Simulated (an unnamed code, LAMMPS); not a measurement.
# How settings change the result for liquid acetonitrile at 298 K (114 atoms)

One fixed geometry of liquid acetonitrile at 298 K (114 atoms) is solved on a ladder of settings. A setting counts as converged where the r.m.s. difference of forces stays under 1 % of the r.m.s. force.

Program: the unnamed code. Level of theory: Kohn-Sham DFT, PBE+D4, PAW (set soft_2), plane waves. Results are calculated unless marked as measured.

### Step 1. The starting structure

The cell holds 114 atoms: 38 C, 19 N and 57 H. Cell: a = 11.832 Å, b = 11.832 Å, c = 11.832 Å, α = 90.0°, β = 90.0°, γ = 90.0°. 19 acetonitrile placed at random, at 0.782 g/cm³; overlaps pushed apart, then 10 ps at 398 K with MMFF94 bonds, angles, torsions, charges and radii (Halgren, J. Comput. Chem. 17, 490 (1996)) in harmonic and 12-6 forms. Snapshot after 20 ps at 298 K and fixed volume.

Limits known from the start: The network of contacts between molecules at the start is that of the classical potential that made the cell, and needn't be the one that DFT or experiment would give. The density was typed from a rule of thumb and may lie off the real one at this temperature. Only the Γ point is sampled in the main run, in a cell whose shortest periodic width is 12 Å.

### Step 2. Making the structure

A classical potential supplies the starting structure, since it reaches far longer times than DFT.

This step: classical MD, MMFF94 bonds, angles, torsions, charges and radii (Halgren, J. Comput. Chem. 17, 490 (1996)) in harmonic and 12-6 forms (LAMMPS 22 Jul 2025 - Update 4).

in.lmp reads:

```
# liquid acetonitrile
units real
atom_style full
boundary p p p
bond_style harmonic
angle_style harmonic
dihedral_style opls
improper_style harmonic
special_bonds lj 0 0 0.5 coul 0 0 0.75
read_data data.lmp
neigh_modify delay 0 every 1 check yes one 4000
comm_modify cutoff 12.0
timestep 0.5
thermo_style custom step time temp pe press density
thermo_modify norm yes
# push overlapping molecules apart
pair_style soft 2.6
pair_coeff * * 0.0
variable a equal ramp(1,60)
fix ad all adapt 1 pair soft a * * v_a
velocity all create 398 704968 mom yes dist gaussian
fix lim all nve/limit 0.03
fix lan all langevin 398 398 50 704969 zero yes
thermo 1000
run 3000 post no
unfix ad
pair_style lj/cut/coul/long 9.0
pair_modify mix arithmetic tail yes
pair_coeff 1 1 0.0678 3.3680   # C
pair_coeff 2 2 0.0678 3.5530   # C
pair_coeff 3 3 0.0721 3.3270   # N
pair_coeff 4 4 0.0216 2.5400   # H
kspace_style pppm 1.0e-4
thermo 100
# [... 16 lines left out ...]
compute msd all msd com yes
thermo 5000
fix md all nvt temp 298 298 100
run 20000 post no
print "== T298: mean square displacement over the hold $(c_msd[4]:%.2f) A^2"
unfix md
uncompute msd
write_dump all custom T298.dump id type xs ys zs modify sort id
```

On the command line:

```
$ lmp -in in.lmp -log none -nocite
```

Numbers of over 12 decimals in the logs are rounded to 6 here.

The log of the run:

```text
LAMMPS (22 Jul 2025 - Update 4)
Reading data file ...
  orthogonal box = (0 0 0) to (11.83169 11.83169 11.83169)
  114 atoms
  orthogonal box = (0 0 0) to (11.83169 11.83169 11.83169)
  95 bonds
  133 angles
   Step          Time           Temp          PotEng         Press         Density
         0   0              398            0.10460528     3296.2642      0.78200083
      1000   500            349.7723       0.88694535     8093.7641      0.78200083
      2000   1000           451.39594      0.91292235     5713.3919      0.78200083
      3000   1500           373.67906      0.78362379     4838.8809      0.78200083
[... 30 lines left out ...]
   Step          Time           Temp          PotEng         Press         Density
[... 4 lines left out ...]
   Step          Time           Temp          PotEng         Press         Density
[... 2 lines left out ...]
     25000   24000          299.74573     -0.59578567    -5670.4708      0.78200083
     30000   29000          301.50729     -0.67030258    -5398.903       0.78200083
     35000   34000          282.49902     -0.51713615     9840.0315      0.78200083
     37000   36000          310.11026     -0.73517147    -2548.3242      0.78200083
== T298: mean square displacement over the hold 20.35 A^2
```

The input also reads data.lmp (atoms, bonds and types; not printed here).

### Step 3. Plane-wave single point

This run is the reference for what follows, at a cutoff of 420 eV.

input.yaml reads:

```yaml
crystal:
  lattice:
    - [11.83169, 0.0, 0.0]
    - [0.0, 11.83169, 0.0]
    - [0.0, 0.0, 11.83169]
  atoms:
    - { symbol: C, position: [0.69818, 0.46956, 0.14316] }
    - { symbol: C, position: [0.69827, 0.35033, 0.17308] }
    - { symbol: "N", position: [0.71458, 0.25314, 0.18973] }
    - { symbol: H, position: [0.61755, 0.4975, 0.0991] }
    - { symbol: H, position: [0.77017, 0.48913, 0.09461] }
    - { symbol: H, position: [0.70958, 0.5267, 0.2167] }
    - { symbol: C, position: [0.83513, 0.93612, 0.59591] }
    - { symbol: C, position: [0.94135, 0.88295, 0.63463] }
    - { symbol: "N", position: [0.02675, 0.83825, 0.6639] }
    - { symbol: H, position: [0.77212, 0.95705, 0.66656] }
    - { symbol: H, position: [0.78722, 0.88189, 0.54004] }
    - { symbol: H, position: [0.85594, 0.01475, 0.54514] }
    - { symbol: C, position: [0.93278, 0.86238, 0.14027] }
    - { symbol: C, position: [0.85601, 0.81326, 0.21926] }
    - { symbol: "N", position: [0.80348, 0.78177, 0.29485] }
    - { symbol: H, position: [0.97274, 0.94379, 0.18164] }
    - { symbol: H, position: [0.90022, 0.88264, 0.06063] }
    - { symbol: H, position: [0.00466, 0.80917, 0.12101] }
    - { symbol: C, position: [0.30225, 0.84932, 0.2908] }
    - { symbol: C, position: [0.32014, 0.95871, 0.24001] }
    - { symbol: "N", position: [0.33378, 0.05238, 0.21064] }
    - { symbol: H, position: [0.37558, 0.7948, 0.27541] }
    - { symbol: H, position: [0.22712, 0.81007, 0.25357] }
    - { symbol: H, position: [0.29429, 0.85796, 0.38094] }
    - { symbol: C, position: [0.66381, 0.72818, 0.92849] }
    - { symbol: C, position: [0.66892, 0.756, 0.81174] }
    - { symbol: "N", position: [0.68725, 0.77503, 0.71812] }
    - { symbol: H, position: [0.57755, 0.72803, 0.95821] }
    - { symbol: H, position: [0.70906, 0.79588, 0.97043] }
    - { symbol: H, position: [0.69648, 0.64872, 0.95297] }
    - { symbol: C, position: [0.96438, 0.52029, 0.75708] }
    - { symbol: C, position: [0.95178, 0.57542, 0.86474] }
    - { symbol: "N", position: [0.93493, 0.63719, 0.94151] }
    - { symbol: H, position: [0.9634, 0.58118, 0.69425] }
    - { symbol: H, position: [0.89906, 0.45808, 0.75568] }
    - { symbol: H, position: [0.04431, 0.47839, 0.7444] }
    - { symbol: C, position: [0.06199, 0.58371, 0.43855] }
    - { symbol: C, position: [0.18332, 0.59376, 0.42871] }
    - { symbol: "N", position: [0.28263, 0.61768, 0.41679] }
    - { symbol: H, position: [0.0386, 0.51465, 0.49769] }
    - { symbol: H, position: [0.01684, 0.56349, 0.36327] }
    - { symbol: H, position: [0.01455, 0.66068, 0.46627] }
    - { symbol: C, position: [0.15521, 0.83456, 0.91947] }
    - { symbol: C, position: [0.08641, 0.93733, 0.92353] }
    - { symbol: "N", position: [0.02932, 0.01665, 0.91755] }
    - { symbol: H, position: [0.24089, 0.85724, 0.90938] }
    - { symbol: H, position: [0.12752, 0.78029, 0.8475] }
    - { symbol: H, position: [0.14953, 0.78863, 0.99688] }
    - { symbol: C, position: [0.90347, 0.24181, 0.4114] }
    - { symbol: C, position: [0.9862, 0.15215, 0.42705] }
    - { symbol: "N", position: [0.04771, 0.0743, 0.42641] }
    - { symbol: H, position: [0.91265, 0.30421, 0.47651] }
    - { symbol: H, position: [0.81785, 0.2032, 0.41004] }
    - { symbol: H, position: [0.91178, 0.28138, 0.33078] }
    - { symbol: C, position: [0.10632, 0.21448, 0.12013] }
    - { symbol: C, position: [0.14019, 0.31126, 0.19123] }
    - { symbol: "N", position: [0.1602, 0.38916, 0.24806] }
    - { symbol: H, position: [0.07029, 0.24005, 0.0427] }
    - { symbol: H, position: [0.04423, 0.16245, 0.16802] }
    - { symbol: H, position: [0.17341, 0.16072, 0.0941] }
    - { symbol: C, position: [0.33374, 0.22784, 0.41485] }
    - { symbol: C, position: [0.36986, 0.12532, 0.4782] }
    - { symbol: "N", position: [0.40242, 0.04804, 0.52955] }
    - { symbol: H, position: [0.36225, 0.30362, 0.46129] }
    - { symbol: H, position: [0.24499, 0.22899, 0.38883] }
    - { symbol: H, position: [0.39123, 0.22758, 0.33989] }
    - { symbol: C, position: [0.37398, 0.8277, 0.63569] }
    - { symbol: C, position: [0.36837, 0.71768, 0.69792] }
    - { symbol: "N", position: [0.37534, 0.62981, 0.73925] }
    - { symbol: H, position: [0.29805, 0.88199, 0.6532] }
    - { symbol: H, position: [0.38935, 0.81638, 0.54421] }
    - { symbol: H, position: [0.44656, 0.87219, 0.66015] }
    - { symbol: C, position: [0.62946, 0.67566, 0.45487] }
    - { symbol: C, position: [0.71346, 0.58732, 0.45016] }
    - { symbol: "N", position: [0.77532, 0.50809, 0.44439] }
    - { symbol: H, position: [0.55673, 0.63771, 0.50406] }
    - { symbol: H, position: [0.5894, 0.67974, 0.37363] }
    - { symbol: H, position: [0.65744, 0.75784, 0.48227] }
    [... 30 atom lines left out ...]
    - { symbol: C, position: [0.29447, 0.51821, 0.99357] }
    - { symbol: C, position: [0.33822, 0.62832, 0.03585] }
    - { symbol: "N", position: [0.36729, 0.71891, 0.06288] }
    - { symbol: H, position: [0.20666, 0.52566, 0.97406] }
    - { symbol: H, position: [0.30126, 0.45796, 0.06332] }
    - { symbol: H, position: [0.33164, 0.48559, 0.91164] }
kpoints:
  mp_grid: { grid: [1, 1, 1] }
hamiltonian:
  xc: pbe
  dispersion: d4
scf:
  occupations: { method: fixed }
output:
  forces: true
  stress: true
  populations: true
  dos:
    method: { smearing: { sigma: 0.15 } }
    de: 0.1
    projected: { site_lists: { C: [C], H: [H], "N": ["N"] } }
  eigenvalues: true
  write_density: true
  write_potential: true
  volumetric_format: npy
  elf: true
```

On the command line:

```
$ dft run input.yaml --threads 4 --pin off --max-ram 8192MiB --backend cpu --events-out ev --progress --plain --runs-dir out
```

The log of the run:

```text
Engine: dft, aarch64-unknown-linux-gnu
Pseudopotentials: kind: paw
Pseudopotential: C, paw, valence charge 4, recommended cutoff 420 eV (normal), C.paw
Pseudopotential: N, paw, valence charge 5, recommended cutoff 420 eV (normal), N.paw
Pseudopotential: H, paw, valence charge 1, recommended cutoff 420 eV (normal), H.paw
Functional definition: PBE
  parameter kappa = 0.804
  parameter beta = 0.066725
  exchange = pbe_x(kappa = kappa, mu = beta*pi^2/3)
  correlation = pbe_c(beta = beta)
Crystal: 114 atoms, lattice volume = 1656.305 Å³
Basis set: ecut = 420 eV, 32423 PW (Γ), exchange–correlation on 160×160×160 points (8 copies of the dense FFT grid, shifted against one another)
Bands: 266, of which v1, the nominal top of the filled ones, is band 152 counted from 1 (151 counted from 0)
Symmetry: 1 space group operations
Space group: P1 (ITA 1), of the structure as read, at distance tolerance 1.2e-4 Å
k-points: 1
Non-local potential: C, projectors of the file, l = 0: 2, l = 1: 2, l = 2: 1
Non-local potential: N, projectors of the file, l = 0: 2, l = 1: 2, l = 2: 1
Non-local potential: H, projectors of the file, l = 0: 2, l = 1: 1
PAW form: soft (Blöchl's): semilocal exchange-correlation on the pseudo side does not see the compensation charge
PAW one-centre angular grid: C, 110 points (default); XC on 64 Gauss nodes
PAW one-centre angular grid: N, 110 points (default); XC on 64 Gauss nodes
PAW one-centre angular grid: H, 110 points (default); XC on 64 Gauss nodes
Initial density: superposition of atomic densities (neutral atoms: chi_scale 0, normalization atom), corrected by the library's trained network
Initial wavefunctions: pseudopotential atomic-orbital guess
Functional: x = pbe(κ = 0.804, μ = 0.219515), c = pbe(β = 0.066725)
SCF iter   1: F=—  HF=-17736.779858 eV  |F-HF|=—  |Δ(HF+E_count)|=         —  Δρ=3.25e-3  dr2=2.43e-1  ethr=1.77e-3  ⟨swp⟩=5.0  Hψ=915  notcnv=0  defer=105
preconditioner: auto → Resta (q_TF=auto, 2.057 Å⁻¹)  ε∞=2.3  [insulator: Δε(μ)=5.916 eV  Ē_g=14.138 eV  n_scr=250 (ndim 8)  ℏωp=15.9 eV  f_vac=0.277  ε∞_Penn≈2.3]
SCF iter   2: F=—  HF=-17736.818796 eV  |F-HF|=—  |Δ(HF+E_count)|=   3.89e-2  Δρ=1.99e-3  dr2=8.32e-2  ethr=8.00e-5  ⟨swp⟩=2.0  Hψ=455  notcnv=0  defer=112
SCF iter   3: F=—  HF=-17736.826254 eV  |F-HF|=—  |Δ(HF+E_count)|=   7.46e-3  Δρ=1.07e-3  dr2=3.26e-2  ethr=2.74e-5  ⟨swp⟩=3.0  Hψ=316  notcnv=0  defer=112
SCF iter   4: F=—  HF=-17736.826873 eV  |F-HF|=—  |Δ(HF+E_count)|=   6.20e-4  Δρ=2.87e-4  dr2=2.44e-3  ethr=1.07e-5  ⟨swp⟩=3.0  Hψ=311  notcnv=0  defer=112
SCF iter   5: F=—  HF=-17736.826361 eV  |F-HF|=—  |Δ(HF+E_count)|=   5.12e-4  Δρ=2.28e-4  dr2=1.11e-3  ethr=8.04e-7  ⟨swp⟩=3.0  Hψ=316  notcnv=0  defer=112
SCF iter   6: F=—  HF=-17736.826154 eV  |F-HF|=—  |Δ(HF+E_count)|=   2.08e-4  Δρ=9.61e-5  dr2=1.76e-4  ethr=3.66e-7  ⟨swp⟩=2.0  Hψ=315  notcnv=0  defer=112
SCF iter   7: F=—  HF=-17736.826117 eV  |F-HF|=—  |Δ(HF+E_count)|=   3.63e-5  Δρ=2.51e-5  dr2=1.25e-5  ethr=5.80e-8  ⟨swp⟩=2.0  Hψ=312  notcnv=0  defer=112
SCF iter   8: F=—  HF=-17736.826266 eV  |F-HF|=—  |Δ(HF+E_count)|=   1.48e-4  Δρ=1.88e-5  dr2=7.16e-6  ethr=4.10e-9  ⟨swp⟩=2.0  Hψ=458  notcnv=0  defer=112
SCF iter   9: F=—  HF=-17736.826264 eV  |F-HF|=—  |Δ(HF+E_count)|=   1.26e-6  Δρ=4.73e-6  dr2=4.01e-7  ethr=2.35e-9  ⟨swp⟩=2.0  Hψ=309  notcnv=0  defer=112
SCF iter  10: F=—  HF=-17736.826265 eV  |F-HF|=—  |Δ(HF+E_count)|=   1.25e-7  Δρ=2.44e-6  dr2=1.25e-7  ethr=3.29e-11  ⟨swp⟩=21.0  Hψ=2647  notcnv=0
SCF iter  11: F=-17736.826265 eV  HF=-17736.826265 eV  |F-HF|=2.45e-8  |Δ(HF+E_count)|=   1.95e-9  Δρ=1.31e-6  dr2=3.57e-8  ethr=3.29e-11  ⟨swp⟩=9.0  Hψ=1246  notcnv=0
SCF 1 converged in 11 iterations: F = -17736.826265 eV  dr2 = 3.57e-8
  greatest PAW one-centre occupation: 0.845 electrons in one spin orbital (limit 2), on the N atom at site 80 (counted from 0), in its partial waves of l = 0
WARN: The input density's exchange-correlation potential varies sharply where the density is thin. Do not read a vacuum level from v_tot or v_xc, or from such a field of the output density. On a cell that repeats whose density bears no net charge and no dipole along the vacuum's axis use v_es (v_loc + v_h of the components); [...]
SCF converged after 11 iterations
Free energy (F): -17736.826265 eV
Harris-Foulkes:  -17736.826265 eV  (|F-HF|=2.45e-8)
Internal energy: -17736.826265 eV  (E = F + TS)
E sigma→0 (E₀):  -17736.826265 eV
Fermi energy:    -3.451118 eV
--- Per-component energies (eV) ---
  E_band       = -2665.294948
  E_kinetic    = 6585.901068
  E_local      = -19819.729294  (includes V_loc(G=0)·N_el)
  E_nonlocal   = 2050.150450
  E_hartree    = 6731.498862
  E_xc         = -3416.637636
  E_vxc        = -4280.619214  (∫ρ·V_xc dr)
  E_paw        = -6226.863768  (= ΣΔE_a)
  E_vpaw       = -663.919813  (= ΣTr[D̂ρ^β])
  E_aug_tail   = -0.075120  (compensation charges beyond the density's cutoff)
  E_ewald      = -3636.576009
  E_disp       = -4.494818  (pairwise vdW)
  E_smearing   = -0.000000  (= −TS)
  E_closure    = 0.000000  (closes the sum)
  Σ components = -17736.826265   (vs F -17736.826265, Δ=0.00e0)
--- Forces (eV/Å), atoms counted from 1 ---
  atom   1  C     -2.02183832     0.65878610     0.92709511
  atom   2  C      0.79593059    -1.62559363     0.11194565
  atom   3  N     -0.67095795     1.98324958    -0.14948482
  atom   4  H      0.99986706    -0.54692127     0.35805047
  atom   5  H      1.15702616     0.09014257    -1.32263814
  atom   6  H     -0.26704769    -0.53791716     0.12070715
  atom   7  C      0.02057695     1.37037570     0.50840676
  atom   8  C      1.46934203    -1.05849103     0.63170784
  atom   9  N     -2.57670053     1.36269524    -0.89209477
  atom  10  H      1.32351692    -0.24556089    -0.80908095
  atom  11  H      0.07577371    -0.56458203    -0.29363445
  atom  12  H     -0.10384343    -0.77942762     0.75225153
  atom  13  C      1.96898714     1.71849977     1.70043940
  atom  14  C      0.74723833     0.29407934    -0.28016388
[...]
atom 113  H      0.11559946    -0.25818326    -0.15913478
  atom 114  H      0.15230634     0.62962710     1.16738577
  max |Σ_I F_I| component: 1.28e-4 eV/Å
--- Stress (GPa, compression-positive) ---
       -0.688321       0.361158      -0.250924
        0.361158      -1.132136      -0.197112
       -0.250924      -0.197112       0.776040
  P = ⅓ Tr σ = -0.3481 GPa (-3.481 kbar)
--- Band table (eV) ---
  k-point 0: bands = ["-19.2515", "-18.9692", "-18.9529", "-18.8676", [... 250 levels ...], "7.7358", "7.7630", "7.7961", "7.8506", "7.8813", "7.9348", "7.9557", "8.0068", "8.0399", "8.0664", "8.1653", "8.1926"]
--- Löwdin populations: 114 sites ---
  site symbol       q [e]
     0      C      4.4879
     1      C      3.7662
     2      N      5.2315
[...]
113      H      0.7465
  spilling = 0.016078 (of n_electrons = 304.000000)
```

Wall time 18 s (4 threads of Arm Neoverse V2, shared host); peak memory 1.6 GiB.

The column dr2 measures how far the density is from self-consistency, as an energy; F and HF (Harris–Foulkes) agree once it is small.

The program notes that the exchange-correlation potential is rough where the density is thin.

The run gave:

* free energy: -17736.8263 eV
* free energy per atom: -155.5862 eV/atom
* SCF cycles: 11
* pressure: -0.3481 GPa
* r.m.s. force component: 1.004 eV/Å
* longest force: 6.552 eV/Å
* Fermi energy: -3.451 eV
* gap (highest filled to lowest empty level): 5.75 eV
* spilling of the projection: 0.01608

The r.m.s. force component of 1.0 eV/Å and the pressure of -0.35 GPa set the scale for the differences below.

### Step 4. Functional r2SCAN+D4 (500 eV)

The meta-GGA r2SCAN uses the kinetic energy density as well as the density and its gradient. Besides, the parameters of the dispersion term change with the functional and the cutoff goes from 420 to 500 eV.

This step: Kohn-Sham DFT, r2SCAN+D4, PAW (set soft_2), plane waves (unnamed code).

input.yaml: that of step 3 with these lines changed.

```diff
@@ -10,3 +10,3 @@
 hamiltonian:
-  xc: pbe
+  xc: r2scan
   dispersion: d4
@@ -23,5 +23 @@
   eigenvalues: true
-  write_density: true
-  write_potential: true
-  volumetric_format: npy
-  elf: true
```

The log of the run:

```text
[...]
Crystal: 114 atoms, lattice volume = 1656.305 Å³
Basis set: ecut = 500 eV, 42115 PW (Γ), exchange–correlation on 360×360×360 points (64 copies of the dense FFT grid, shifted against one another)
Bands: 266, of which v1, the nominal top of the filled ones, is band 152 counted from 1 (151 counted from 0)
Symmetry: 1 space group operations
[...]
k-points: 1
[...]
SCF iter   1: F=—  HF=-17781.606851 eV  |F-HF|=—  |Δ(HF+E_count)|=         —  Δρ=6.80e-3  dr2=8.74e-1  dr2_τ=1.15e1  ethr=1.77e-3  ⟨swp⟩=5.0  Hψ=911  notcnv=0  defer=108
[...]
SCF iter  10: F=—  HF=-17780.156317 eV  |F-HF|=—  |Δ(HF+E_count)|=   4.79e-6  Δρ=6.04e-6  dr2=7.97e-7  dr2_τ=8.76e-8  ethr=3.71e-10  ⟨swp⟩=3.0  Hψ=314  notcnv=0  defer=112
SCF iter  11: F=-17780.156317 eV  HF=-17780.156317 eV  |F-HF|=1.38e-7  |Δ(HF+E_count)|=   4.39e-7  Δρ=1.28e-6  dr2=4.50e-8  dr2_τ=5.56e-9  ethr=3.29e-11  ⟨swp⟩=16.0  Hψ=2213  notcnv=0
SCF 1 converged in 11 iterations: F = -17780.156317 eV  dr2 = 4.50e-8
[...]
SCF converged after 11 iterations
Free energy (F): -17780.156317 eV
[...]
Internal energy: -17780.156317 eV  (E = F + TS)
E sigma→0 (E₀):  -17780.156317 eV
Fermi energy:    -3.748463 eV
[...]
Σ components = -17780.156317   (vs F -17780.156317, Δ=0.00e0)
--- Forces (eV/Å), atoms counted from 1 ---
  atom   1  C     -1.99728871     0.85118598     0.90314119
  atom   2  C      0.98065975    -2.38819783     0.22180012
  atom   3  N     -0.83931275     2.90760174    -0.30779654
  atom   4  H      1.20818571    -0.64220887     0.47024718
[...]
atom 114  H      0.09149649     0.73546924     1.40594947
  max |Σ_I F_I| component: 2.19e-4 eV/Å
--- Stress (GPa, compression-positive) ---
       -1.936066       0.562672      -0.188925
        0.562672      -2.825832      -0.057676
       -0.188925      -0.057676      -0.631743
  P = ⅓ Tr σ = -1.7979 GPa (-17.979 kbar)
--- Band table (eV) ---
[...]
--- Löwdin populations: 114 sites ---
  site symbol       q [e]
     0      C      4.4817
     1      C      3.7569
     2      N      5.2487
[...]
113      H      0.7439
  spilling = 0.016138 (of n_electrons = 304.000000)
```

It took 49 s on 4 threads; peak memory 4 GiB; 3.2 min of CPU time.

Forces differ from the reference by 310 meV/Å r.m.s., 31 % of their size; the pressure by -1.4 GPa and the gap by +0.54 eV. It took 49 s and 11 cycles; the reference's time can't be set against it, since the two runs asked for unlike analyses.

(Part 1 of 3 ends here.)

[Logs are printed without paths, hosts, clocks, repeated set-up lines and the standing remarks that a program may print on its own settings, such as how far it seeks lower states.]

[Hosts, paths, dates, database ids (printed as entryN), source tags and the programs' standing remarks are cut or masked in the printed files.]

[The MMFF94 radii named for the starting cell were scaled by 0.96; in molecules described by MMFF94, hydrogen bound to N, O or S took a small fixed 12-6 site in their place.]
